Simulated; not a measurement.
# Charge state 0 of Al_C in C (Fd-3m), part 2 of 2

One charge state (0) of a substitutional impurity in C (Fd-3m), run in a cell of 128 host atoms with 1 C taken out and 1 Al put in.

Plane-wave PAW DFT, PBEsol; relaxation and single points of a defect supercell.

So far: The starting structure; Relaxing the atoms, PBEsol.

### 3. Levels and charges at this geometry

Level of this step: plane-wave PAW DFT, PBEsol; single point of a neutral defect supercell on the structure relaxed with PBEsol; PAW set soft_1.

Defect states can disperse in a cell of this size, so the energy is taken again at a 2×2×2 shifted mesh, on the relaxed structure. This run also reports how far each state near the gap is spread, and the spin density at the nuclei.

The sampling is now a 2×2×2 shifted mesh.

File q0_M1.point/input.yaml:

```yaml
crystal:
  checkpoint: "../q0_M1.relax.run"
  host: checkpoint
basis:
  ecutwfc: 420
  xc_grid: 2
hamiltonian:
  xc: pbesol
  pseudopotentials: { kind: paw, paw: { folder: soft_1 }, xc_functional: pbe }
kpoints:
  mp_grid: { grid: [2, 2, 2], shift: [0.5, 0.5, 0.5] }
magnetization:
  spin_polarized: true
  initial_magnetization: 1
  spin_locking: { lock_magnetization: hard }
scf:
  occupations: { method: fermi_dirac, width: 0.01 }
  max_iter: 80
output:
  forces: true
  eigenvalues: true
  charged_corrections:
    epsilon: 5.87
    static_epsilon: 5.87
    defect_position: [0.5, 0.5, 0.5]
  eigenstates: { localisation: true }
  populations: true
  efg: {}
checkpoint:
  read: "../q0_M1.relax.run"
  write: "../q0_M1.point.run"
  compress: false
  write_wavefunctions: false
  write_every: 100000
```

The run is started by

```sh
> dft run input.yaml --threads 4 --pin off --max-ram 7536MiB --backend cpu --events-out ev --progress --plain --runs-dir out
```

Numbers of over 12 decimals in the logs are rounded to 6 here.

Output:

```text
[...]
crystal.checkpoint: the structure is that of <dir>, a `relax` run, at its step 13: its result, under pbesol at a charge of 0 e; 128 atoms read, 0 with a starting moment; crystal.structure_sha256 for this input is
[...]
Crystal: 128 atoms, lattice volume = 718.100 Å³
Basis set: ecut = 420 eV, 14163 PW (Γ), exchange–correlation on 144×144×144 points (8 copies of the dense FFT grid, shifted against one another)
Bands: 384, of which v1, the nominal top of the filled ones, is band 256 counted from 1 (255 counted from 0)
Symmetry: 1 space group operations
[...]
k-points: 4 of 8 (time reversal used)
[...]
Starting moments: Σ|m| = 1 μB on 128 of 128 sites; this step starts from the density that it was given
[...]
SCF iter   8: F=-31843.396236 eV  HF=-31843.396236 eV  |F-HF|=2.95e-9  |Δ(HF+E_count)|=   1.07e-8  Δρ=5.66e-7 (↑3.96e-7 ↓5.66e-7)  dr2=5.79e-9  dr2_m=3.91e-10  M=1.000 μB ∫|m|=1.037 μB  ethr=1.96e-11  ⟨swp⟩=10.5  Hψ=11814  notcnv=0
SCF 1 converged in 8 iterations: F = -31843.396236 eV  dr2 = 5.79e-9
[...]
SCF converged after 8 iterations
Stability checked in part: among states of this total moment the steps that led to this state did not find it unstable. No probe was made; neither looks for a lower state of another moment (fixed_total_moment; see scf.lower_state_search)
Magnetization: 1.0000 μB (256.0000 up, 255.0000 down)
Absolute magnetization: 1.0384 μB (∫|ρ↑−ρ↓|, with the PAW one-centre terms)
[...]
Per-site moments (μB) at R_I (Å): [(0.000241674, 0.634235), (0.00123791, 0.634057), (0.000205092, 0.633834), [... 125 left out ...]
Free energy (F): -31843.396236 eV
[...]
Internal energy: -31843.395589 eV  (E = F + TS)
E sigma→0 (E₀):  -31843.395912 eV
Entropy (-TS):   -0.000647 eV (-0.005 meV/atom)
Fermi energy:    13.896182 (↑ 15.886732, ↓ 13.896182) eV
[...]
--- Forces (eV/Å), atoms counted from 1 ---
  atom   1  C      0.02634219     0.04661655     0.02715921
  atom   2  C     -0.02132458    -0.04996501    -0.01863602
  [... 51 atoms left out ...]
  atom  54  C      0.10250843    -0.40450220     0.09074052
  [... 6 atoms left out ...]
  atom  61  C     -0.03667082     0.13119141    -0.10390940
  [... 15 atoms left out ...]
  atom  77  C     -0.06545388     0.08103913    -0.08615061
  atom  78  C      0.28126719    -0.24673284     0.32852315
  atom  79  C     -0.11710940     0.18985809    -0.11328748
  [... 4 atoms left out ...]
  atom  84  C     -0.00407164    -0.44676503     0.16735449
  atom  85  Al    -0.09394941     0.40503094    -0.17570857
  atom  86  C     -0.03222586    -0.06387031    -0.02471986
  [... 4 atoms left out ...]
  atom  91  C     -0.04571248     0.16135238    -0.08640989
  [... 17 atoms left out ...]
  atom 109  C     -0.11591272     0.21025919    -0.16113309
  [... 19 atoms left out ...]
  max |Σ_I F_I| component: 3.75e-5 eV/Å
--- PAW observables at the nuclei: V_zz in 10²¹ V/m², potentials from the cell's mean, atoms counted from 1 ---
  [... 106 lines on atoms farther from the defect left out ...]
  atom  54  C  V_zz =    -4.279719   η = 0.0703   by run symmetry: allowed
            electrostatic potential = -421.210362 V   contact ρ = 859.798316 e/Å³   contact ρ_s (e/Å³): all electrons +0.039094, valence +0.128895
  [... 12 lines on atoms farther from the defect left out ...]
  atom  61  C  V_zz =    -0.199864   η = 0.3320   by run symmetry: allowed
[...]
atom  77  C  V_zz =    -0.368457   η = 0.4847   by run symmetry: allowed
[...]
atom  78  C  V_zz =    -3.051415   η = 0.0519   by run symmetry: allowed
[...]
atom  79  C  V_zz =    +0.274798   η = 0.6570   by run symmetry: allowed
[...]
atom  84  C  V_zz =    -4.350690   η = 0.0655   by run symmetry: allowed
[...]
atom  85  Al V_zz =    +3.779944   η = 0.6033   by run symmetry: allowed
[...]
atom  86  C  V_zz =    -5.306661   η = 0.0201   by run symmetry: allowed
[...]
atom  91  C  V_zz =    -0.214808   η = 0.2652   by run symmetry: allowed
[...]
atom 109  C  V_zz =    +0.277819   η = 0.5482   by run symmetry: allowed
[...]
--- Band table (eV; the first three rows and the last of 8) ---
[...]
[... further k-points left out ...]
--- Löwdin populations: 128 sites ---
  site symbol       q [e]    m [muB]
     0      C      3.9871     0.0002
     1      C      3.9867     0.0020
  [... 51 atoms left out ...]
    53      C      4.3303     0.1130
  [... 6 atoms left out ...]
    60      C      3.9749     0.0133
  [... 15 atoms left out ...]
    76      C      3.9767     0.0054
    77      C      4.2692     0.2265
    78      C      3.9758     0.0108
  [... 4 atoms left out ...]
    83      C      4.3345     0.1060
    84     Al      1.8837     0.0461
    85      C      4.3751     0.0153
  [... 4 atoms left out ...]
    90      C      3.9746     0.0130
  [... 17 atoms left out ...]
   108      C      3.9759     0.0112
  [... 19 atoms left out ...]
  spilling = 0.003278 (of n_electrons = 511.000000)
```

It took 4.8 min on 4 threads of Arm Neoverse V1, shared host; peak memory 5.5 GiB; 18 min of CPU time.

In the SCF lines HF is the Harris–Foulkes energy and dr2 the Hartree energy of the density residual, in eV; the loop may stop once dr2 is under the threshold and the program's other checks hold. Hψ counts applications of the Hamiltonian.

Under PBEsol at a 2×2×2 shifted mesh the largest force component on this structure is 0.45 eV/Å, so it isn't at rest in these settings.

From eigenstates.tsv, first k-point; energies on the run's zero. The participation number counts the atoms that a state is spread over, of 128; bands count from 0.

```
spin  band  energy (eV)  occupation  participation  largest share on  share
down   248       12.230        1.00          110.2               C16   0.01
down   249       12.259        1.00          109.2               C28   0.02
down   250       12.619        1.00           99.5               C86   0.04
down   251       13.018        1.00           77.3               C84   0.05
down   252       13.046        1.00           79.8               C78   0.06
down   253       13.697        1.00           10.2               C86   0.28
down   254       13.957        0.00           16.3               C84   0.16
down   255       14.102        0.00           15.1               C78   0.22
down   256       18.088        0.00          111.1               C77   0.02
down   257       18.095        0.00          113.9               C52   0.01
down   258       18.141        0.00          122.0               C44   0.01
  up   250       12.607        1.00           96.4               C86   0.04
  up   251       12.961        1.00           61.5               C78   0.09
  up   252       12.969        1.00           64.9               C54   0.07
  up   253       13.633        1.00           10.4               C86   0.28
  up   254       13.820        1.00           20.3               C84   0.15
  up   255       13.868        1.00           24.0               C78   0.16
  up   256       18.080        0.00          110.9               C77   0.02
  up   257       18.085        0.00          114.1               C52   0.01
  up   258       18.132        0.00          122.0               C44   0.01
  up   259       18.139        0.00          121.8               C10   0.01
  up   260       18.147        0.00          119.8                C9   0.01
```

Löwdin populations of the atoms near the centre, and their excess over far atoms of the same element, which can also hold differences between inequivalent host sites (the log counts sites from 0):

```
atom  distance from the centre (Å)  electrons  excess
Al85                          0.02      1.884       -
 C86                          1.77      4.375   0.388
 C84                          1.78      4.334   0.348
 C54                          1.78      4.330   0.344
 C78                          1.79      4.269   0.282
C109                          2.53      3.976  -0.011
 C79                          2.54      3.976  -0.011
 C77                          2.55      3.977  -0.010
```

The largest moments in the atoms' spheres: C78 0.10, C54 0.05, C84 0.05, Al85 0.02, C102 0.02, C72 0.02 μB.

Contact couplings A = (2/3) μ0 ge μB gN μN ρs / (2S h), for each element's most abundant magnetic isotope:

```
atom  isotope  distance from the centre (Å)  contact spin density (e/Å³)  A (MHz)
Al85     27Al                          0.02                      -0.0984    -17.0
 C78      13C                          1.79                       0.0776     12.9
 C70      13C                          3.90                       0.0457      7.6
C102      13C                          3.90                       0.0391      6.5
 C54      13C                          1.78                       0.0391      6.5
 C72      13C                          3.90                       0.0389      6.5
 C84      13C                          1.78                       0.0365      6.1
 C77      13C                          2.55                      -0.0300     -5.0
 C79      13C                          2.54                      -0.0291     -4.8
C109      13C                          2.53                      -0.0285     -4.8
```

### 4. What came out

| Property | Result |
| --- | --- |
| charge | 0 |
| total moment | 1.00 μB, locked in the input |
| energy gained in the first finished relaxation of this state as set up | 14.98 eV, from the randomly displaced start |
| largest displacement from the ideal sites | 0.26 Å |
| neighbours of Al85 | C 1.76, C 1.77, C 1.77, C 1.81, C 2.53, C 2.54, C 2.54, C 2.55, C 2.55, C 2.56, C 2.56, C 2.56, C 2.56, C 2.56 Å |
| move of Al85 off its site | 0.02 Å |
| states at the filling edge | highest filled above lowest empty |

**Reading.** At charge 0 the cell relaxes by 14.98 eV from its start (a figure that depends in part on that start) in its first finished relaxation; after the last one (PBEsol) atoms stand up to 0.26 Å from the ideal sites. place-levels (PBEsol) holds charge 0 at 1 μB, and puts (+1/0) at -0.04 eV (with band filling) and (0/−1) at 0.77 eV above the valence top, with a gap of 4.02 eV. The energy fell by 14.976 eV from the randomly displaced start; against the sites as typed, C78 ends farthest off, by 0.26 Å, once the mean shift is taken out. Under PBEsol at a 2×2×2 shifted mesh, the highest filled level lies above the lowest empty one, over k-points or spin channels, under a smearing of 0.01 eV. Keep in mind: PBEsol makes the gap too small and tends to spread out bound carriers; force components of up to 0.45 eV/Å remain in a run at the final settings.

[Logs are printed without paths, hosts, clocks, repeated set-up lines and the standing remarks that a program may print on its own settings, such as how far it seeks lower states.]

[Hosts, paths, dates, database ids (printed as entryN), source tags and the programs' standing remarks are cut or masked in the printed files.]

[A defect's name tells the site on which it was built; relaxed atoms can leave that site.]

[For some hosts the program warned that the k-mesh of the response run may be too coarse for force constants and the static dielectric constant; such warnings are not shown here.]
